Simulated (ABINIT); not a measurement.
# Beyond one shot: CdSe (F-43m), part 3 of 3

Wanted: G0W0 and self-consistent gaps of CdSe (F-43m), with the cost of the cycles.

ABINIT 10.8.3; PBE and many-body steps on it, plane waves. Known limits of the many-body steps: not at the basis limit; mesh may overstate the screening; no spin-orbit coupling; coarse k mesh.

So far. Step 10 (evGW, cycle 1): Against G0W0 in ABINIT (4×4×4 mesh, 173 bands, screening to 163.3 eV, Godby-Needs plasmon pole), the gap moves by +0.262 eV. Step 13 (evGW, cycle 2): Against the cycle before, the gap moves by +0.017 eV.

## (14) Screening, 4×4×4 mesh, 173 bands, screening to 163.3 eV

This step: RPA screening on PBE, plane waves, norm-conserving pseudopotentials.

run.abi reads:

```
acell 3*1.0 Angstrom
rprim 
  -0.000000000000 3.070271198600 3.070271198600
  3.070271198600 -0.000000000000 3.070271198600
  3.070271198600 3.070271198600 0.000000000000
ntypat 2
znucl 48 34
natom 2
typat 1 2
xred 
  0.000000000000 0.000000000000 0.000000000000
  0.750000000000 0.750000000000 0.750000000000
pp_dirpath "pseudos"
pseudos "Cd.upf, Se.upf"
ecut 48
ngkpt 4 4 4
nshiftk 1
shiftk 0 0 0
kptopt 1
chksymbreak 0
istwfk *1
occopt 1
irdwfk 1
optdriver 3
nband 173
ecuteps 6
inclvkb 2
awtr 1
symchi 1
gwcalctyp 10
mbpt_sciss 1.147 eV
nqptdm 1
qptdm 
  0 0 0
indata_prefix "in"
outdata_prefix "out"
tmpdata_prefix "tmp"
```

Run with:

```bash
$ OMP_NUM_THREADS=1 mpirun -n 8 abinit run.abi > log
```

Numbers of over 12 decimals in the logs are rounded to 6 here.

What it wrote:

```text
.Version 10.8.3 of ABINIT. v10.8.2 released Aug 2026.

 Symmetries : space group F-4 3 m (#216); Bravais cF (face-center cubic)
[... echo of the input left out ...]
== DATASET  1 ==================================================================
-   mpi_nproc: 8, omp_nthreads: 1 (-1 if OMP is not activated)

--- !DatasetInfo
iteration_state: {dtset: 1, }
dimensions: {natom: 2, nkpt: 8, mband: 173, nsppol: 1, nspinor: 1, nspden: 1, mpw: 6230, }
cutoff_energies: {ecut:  48.0, pawecutdg:  -1.0, }
[...]
[... chi0 elements left out ...]
 For q-point:  0.000010 0.000020 0.000030
  dielectric constant =  20.3842
  dielectric constant without local fields =  21.1035

  Average fulfillment of the sum rule on Im[epsilon] for q-point    1 :     56.05  [%]
[... wings left out ...]
== END DATASET(S) ==============================================================
================================================================================

 -outvars: echo values of variables after computation  --------
           etotal      0.0000000000E+00
            nband         173
             nkpt           8
          spgroup         216
 [... the other variables as echoed above ...]

 Calculation completed.
```

The job ended after 18 s (8 MPI ranks of Intel Xeon Platinum 8259CL at 2.50GHz (Skylake/Cascade Lake), shared host; peak memory 2.8 GiB).

Numbers from this step:

| Item | Value |
| --- | --- |
| ε∞ with local fields, on this mesh, along the program's q direction | 20.38 |
| the same without local fields | 21.10 |
| plasma frequency | 32.37 eV |
| plane waves in the screening matrix | 283 |

This screening uses the functional's bands under a rigid shift, the mean opening of the cycle before.

## (15) Screening, 4×4×4 mesh, 173 bands, screening to 163.3 eV

This step: RPA screening on PBE from quasiparticle energies, plane waves, norm-conserving pseudopotentials.

run.abi, as its differences from that of step 14:

```diff
@@ -29,7 +29,13 @@
 symchi 1
+irdqps 1
 gwcalctyp 10
-mbpt_sciss 1.147 eV
-nqptdm 1
+nqptdm 7
 qptdm 
-  0 0 0
+  0.2500000000 0.0000000000 0.0000000000
+  0.5000000000 0.0000000000 0.0000000000
+  0.2500000000 0.2500000000 0.0000000000
+  0.5000000000 0.2500000000 0.0000000000
+  -0.2500000000 0.2500000000 0.0000000000
+  0.5000000000 0.5000000000 0.0000000000
+  -0.2500000000 0.5000000000 0.2500000000
 indata_prefix "in"
```

mrgscr.stdin reads:

```
2
merged
q0_SCR
out_SCR
1
```

Run with:

```bash
$ OMP_NUM_THREADS=1 mpirun -n 8 abinit run.abi > log; mrgscr < mrgscr.stdin
```

What it wrote:

```text
.Version 10.8.3 of ABINIT. v10.8.2 released Aug 2026.

 Symmetries : space group F-4 3 m (#216); Bravais cF (face-center cubic)
[... echo of the input left out ...]
== DATASET  1 ==================================================================
-   mpi_nproc: 8, omp_nthreads: 1 (-1 if OMP is not activated)

--- !DatasetInfo
iteration_state: {dtset: 1, }
dimensions: {natom: 2, nkpt: 8, mband: 173, nsppol: 1, nspinor: 1, nspden: 1, mpw: 6230, }
cutoff_energies: {ecut:  48.0, pawecutdg:  -1.0, }
[...]
q-point number  1        q = ( 0.250000, 0.000000, 0.000000) [r.l.u.]
--------------------------------------------------------------------------------
[... chi0 elements left out ...]
  Average fulfillment of the sum rule on Im[epsilon] for q-point    2 :     65.71  [%]

--------------------------------------------------------------------------------
  q-point number  2        q = ( 0.500000, 0.000000, 0.000000) [r.l.u.]
--------------------------------------------------------------------------------
[... chi0 elements left out ...]
  Average fulfillment of the sum rule on Im[epsilon] for q-point    3 :     61.38  [%]

 [... 5 further q-points ...]
```

Run time: 2 min. Hardware: 8 MPI ranks; peak memory 2.9 GiB.

This step gave:

```
plasma frequency                    : 32.37 eV
plane waves in the screening matrix : 283
```

This screening reads the quasiparticle levels of the cycle before.

## (16) evGW, cycle 3

This step: evGW on PBE, plane waves, norm-conserving pseudopotentials.

run.abi, as its differences from that of step 15:

```diff
@@ -23,12 +23,10 @@
 irdwfk 1
-optdriver 3
+optdriver 4
 nband 173
-ecuteps 6
-inclvkb 2
-awtr 1
-symchi 1
-irdqps 1
 gwcalctyp 10
-nqptdm 7
-qptdm 
+ecutsigx 48
+symsigma 1
+nkptgw 8
+kptgw 
+  0.0000000000 0.0000000000 0.0000000000
   0.2500000000 0.0000000000 0.0000000000
@@ -40,2 +38,15 @@
   -0.2500000000 0.5000000000 0.2500000000
+bdgw 
+  15 29
+  15 29
+  15 29
+  15 29
+  15 29
+  15 29
+  15 29
+  15 29
+ecuteps 6
+irdscr 1
+ppmodel 1
+irdqps 1
 indata_prefix "in"
```

Run with:

```bash
$ OMP_NUM_THREADS=1 mpirun -n 8 abinit run.abi > log
```

What it wrote:

```text
.Version 10.8.3 of ABINIT. v10.8.2 released Aug 2026.

 Symmetries : space group F-4 3 m (#216); Bravais cF (face-center cubic)
[... echo of the input left out ...]
== DATASET  1 ==================================================================
-   mpi_nproc: 8, omp_nthreads: 1 (-1 if OMP is not activated)

--- !DatasetInfo
iteration_state: {dtset: 1, }
dimensions: {natom: 2, nkpt: 8, mband: 173, nsppol: 1, nspinor: 1, nspden: 1, mpw: 6230, }
cutoff_energies: {ecut:  48.0, pawecutdg:  -1.0, }
[...]
.  kptgw no:  3; Maximum DeltaE = (   0.003   0.000) for band index: 15
[...]
.  kptgw no:  7; Maximum DeltaE = (   0.002   0.000) for band index: 14
.  kptgw no:  8; Maximum DeltaE = (  -0.032   0.000) for band index: 13

== END DATASET(S) ==============================================================
================================================================================

 -outvars: echo values of variables after computation  --------
           etotal      0.0000000000E+00
            nband         173
             nkpt           8
          spgroup         216
 [... the other variables as echoed above ...]

 Calculation completed.
```

Run time: 4.9 min. Hardware: 8 MPI ranks; peak memory 4.6 GiB.

This step gave:

* quasiparticle gap on the mesh: 1.435 eV
* gap of the density functional on the mesh: 0.5472 eV
* k of the valence top: 0, 0, 0
* k of the conduction bottom: 0, 0, 0
* least direct quasiparticle gap on the computed points: 1.435 eV

Against the cycle before, the gap moves by +0.002 eV.

## (17) The runs together

Times are wall times on 8 MPI ranks of Intel Xeon Platinum 8259CL at 2.50GHz (Skylake/Cascade Lake), shared host, good to a factor of about two. A run's time includes the screening step that it read.

| run | mesh | bands | screening cutoff (eV) | DFT gap (eV) | gap on the mesh (eV) | direct (eV) | ε∞ used | time |
| --- | --- | --- | --- | --- | --- | --- | --- | --- |
| G0W0 | 4×4×4 | 173 | 163.3 | 0.547 | 1.154 | 1.154 | 50.86 | 2.5 min |
| evGW0, cycle 1 | 4×4×4 | 173 | 163.3 | 0.547 | 1.312 | 1.312 | 50.86 | 7.2 min |
| evGW0, cycle 2 | 4×4×4 | 173 | 163.3 | 0.547 | 1.252 | 1.252 | 50.86 | 7.3 min |
| evGW0, cycle 3 | 4×4×4 | 173 | 163.3 | 0.547 | 1.256 | 1.256 | 50.86 | 7.5 min |
| evGW, cycle 1 | 4×4×4 | 173 | 163.3 | 0.547 | 1.416 | 1.416 | 22.60 | 7.8 min |
| evGW, cycle 2 | 4×4×4 | 173 | 163.3 | 0.547 | 1.433 | 1.433 | 20.58 | 7.1 min |
| evGW, cycle 3 | 4×4×4 | 173 | 163.3 | 0.547 | 1.435 | 1.435 | 20.38 | 7.1 min |

## (18) Results

```json
{"G0W0": "1.154 eV", "evGW0, cycle 1": "1.312 eV", "evGW0, cycle 2": "1.252 eV", "evGW0, cycle 3": "1.256 eV", "evGW, cycle 1": "1.416 eV", "evGW, cycle 2": "1.433 eV", "evGW, cycle 3": "1.435 eV", "known limits": "not at the basis limit; mesh may overstate the screening; no spin-orbit coupling; coarse k mesh"}
```

What this shows: Only the bands that the input lists are updated; the others, empty or deep, keep the functional's energies or take a rigid shift. The evGW loop starts from the last levels of evGW0, so its cycles and time come on top of those. evGW0 ends at 1.26 eV, +0.10 eV from G0W0, after 3 cycles that took 15 min beside the first screening; the last moved the gap by 0.004 eV. evGW ends at 1.44 eV, +0.28 eV from G0W0, after 3 cycles that took 22 min beside the first screening; the last moved the gap by 0.002 eV. The first cycle of evGW0 takes the full correction, without the factor Z, so it overshoots the one-shot value. Against experiment, by evGW, cycle 3: the direct gap of 1.44 eV lies −0.25 eV from the measured 1.69 ± 0.02 eV (direct, 300 K, on GaAs(100), 2010). An exciton line or allowed optical edge lies below the quasiparticle gap by the binding energy; a forbidden edge can push the onset above it. These are gaps on the mesh, at modest bands and cutoff. The calculation has static nuclei and no excitons; a measured gap holds zero-point and thermal motion, which mostly lowers it. Bands and cutoff are finite, so the gap is not at the basis limit. The miss can reach some tenths of an eV and take either sign; the mesh is an error of its own. The 4×4×4 mesh is coarse for this cell, which bears on the long-range parts of exchange and screening. For the PBE start: The RPA ε∞ on this mesh reaches over 25; with a narrow direct gap a coarse mesh can overstate it, and the correction is then too small. In the updated screening the q = 0 part is built from Kohn-Sham bands under a rigid shift, the other q from the quasiparticle levels. The many-body steps are scalar-relativistic: spin-orbit coupling is not in them.

[Paths, hosts, dates, memory and timing lines, banners, echoed tables and standing remarks are left out of the program output.]

[Logs are printed without paths, hosts, clocks, repeated set-up lines and the standing remarks that a program may print on its own settings, such as how far it seeks lower states.]

[Runs of the session that timed out or met a known fault of the program may be left out.]

[Hosts, paths, dates, database ids (printed as entryN), source tags and the programs' standing remarks are cut or masked in the printed files.]

[G0W0 gaps are taken among the corrected bands and points alone; a level outside them can change the order at an edge.]

[Where the unnamed code stands beside ABINIT at settings called matched, ABINIT's density can come from a denser mesh and the files from another edition; pairs whose starting gaps differed by over 0.03 eV were left out, so agreement reads better than it is.]
